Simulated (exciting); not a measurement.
Consider CdSe (Cadmoselite), space group P6_3mc.

```xyz
4
Lattice="4.3000 0.0000 0.0000 -2.1500 3.7239 0.0000 0.0000 0.0000 7.0200" Properties=species:S:1:pos:R:3 pbc="T T T"
Cd    2.1500    1.2413    3.5100
Cd    0.0000    2.4826    0.0000
Se    2.1500    1.2413    6.2127
Se    0.0000    2.4826    2.7027
```

Absorber: atom 3, with 3 Cd at 2.61 Å and 1 Cd at 2.70 Å (distorted tetrahedral, site symmetry 3m). Method: exciting, all-electron LAPW+lo, PBE, exchange and screened direct term (singlet BSE), 4×4×2 shifted k points, 38 conduction bands, |G+q| up to 3 bohr⁻¹, full RPA screening with nempty = 70, Lorentzian half width 1.17 eV.

The database entry behind the starting cell differs from later determinations by our own check (inner coordinate of an old entry), so it need not match the best structure at ambient conditions.

**Question.** What does the Se K spectrum look like, and is there a bound core exciton?

Bound core exciton? Undecided on this mesh: the first bright state (over 5 % of the brightest) lies at 0.72 eV from the Kohn–Sham onset and at -0.59 eV from the lowest bare transition of its own mesh. Maxima (height): 3.6 eV (1.00) and 13.3 eV (0.49).

Energy from the Kohn–Sham onset, core level to the lowest empty state found on the meshes used; Im ε in relative units:

```
E (eV)  Im ε
  -8.0  0.03
  -7.5  0.03
  -7.0  0.03
  -6.5  0.04
  -6.0  0.04
  -5.5  0.04
  -5.0  0.05
  -4.5  0.06
  -4.0  0.06
  -3.5  0.07
  -3.0  0.09
  -2.5  0.10
  -2.0  0.13
  -1.5  0.16
  -1.0  0.20
  -0.5  0.27
   0.0  0.37
   0.5  0.53
   1.0  0.73
   1.5  0.91
   2.0  0.98
   2.5  0.98
   3.0  0.98
   3.5  1.00
   4.0  0.99
   4.5  0.92
   5.0  0.87
   5.5  0.85
   6.0  0.81
   6.5  0.74
   7.0  0.66
   7.5  0.59
   8.0  0.54
   8.5  0.50
   9.0  0.45
   9.5  0.43
  10.0  0.41
  10.5  0.41
  11.0  0.41
  11.5  0.43
  12.0  0.46
  12.5  0.48
  13.0  0.49
  13.5  0.49
  14.0  0.48
  14.5  0.48
  15.0  0.47
  15.5  0.46
  16.0  0.44
  16.5  0.43
  17.0  0.41
  17.5  0.39
  18.0  0.38
  18.5  0.37
  19.0  0.36
  19.5  0.34
  20.0  0.34
  20.5  0.34
```

A mesh of 32 points doesn't converge binding energies, and fine structure above the first lines is partly noise of the mesh. The kernel cutoff is low for a compact core orbital, so the effect of exchange is a lower bound. The zero comes from the unshifted 4×4×2 ground-state mesh; it is exact only where the band minimum lies on that mesh. The Kohn–Sham onset, 12495 eV, is no photon energy (tabulated edge of the element: 12658 eV): the scale needs a rigid shift. Bands and screening come from semilocal DFT, whose small gap overscreens. Vibrations and energy-dependent lifetimes are left out. The structure is a published determination, not relaxed.

Measured cost of this study's runs, whether or not they are used above (exciting, PBE, LAPW, CdSe, 4 atoms, k-mesh 4×4×2), all on 4 MPI ranks of Intel Xeon at 2.70GHz, shared host:

| run | empty bands | runs | wall time |
| --- | --- | --- | --- |
| SCF | – | 2 | 40 to 52 s each |
| core-level BSE | 38 | 1 | 20 min |

Each time is that of one step. Some steps read the files of earlier runs, which need not all be listed here.

[Banner, clock and machine lines of the logs are left out without a mark of their own.]

[Logs are printed without paths, hosts, clocks, repeated set-up lines and the standing remarks that a program may print on its own settings, such as how far it seeks lower states.]

[Hosts, paths, dates, database ids (printed as entryN), source tags and the programs' standing remarks are cut or masked in the printed files.]
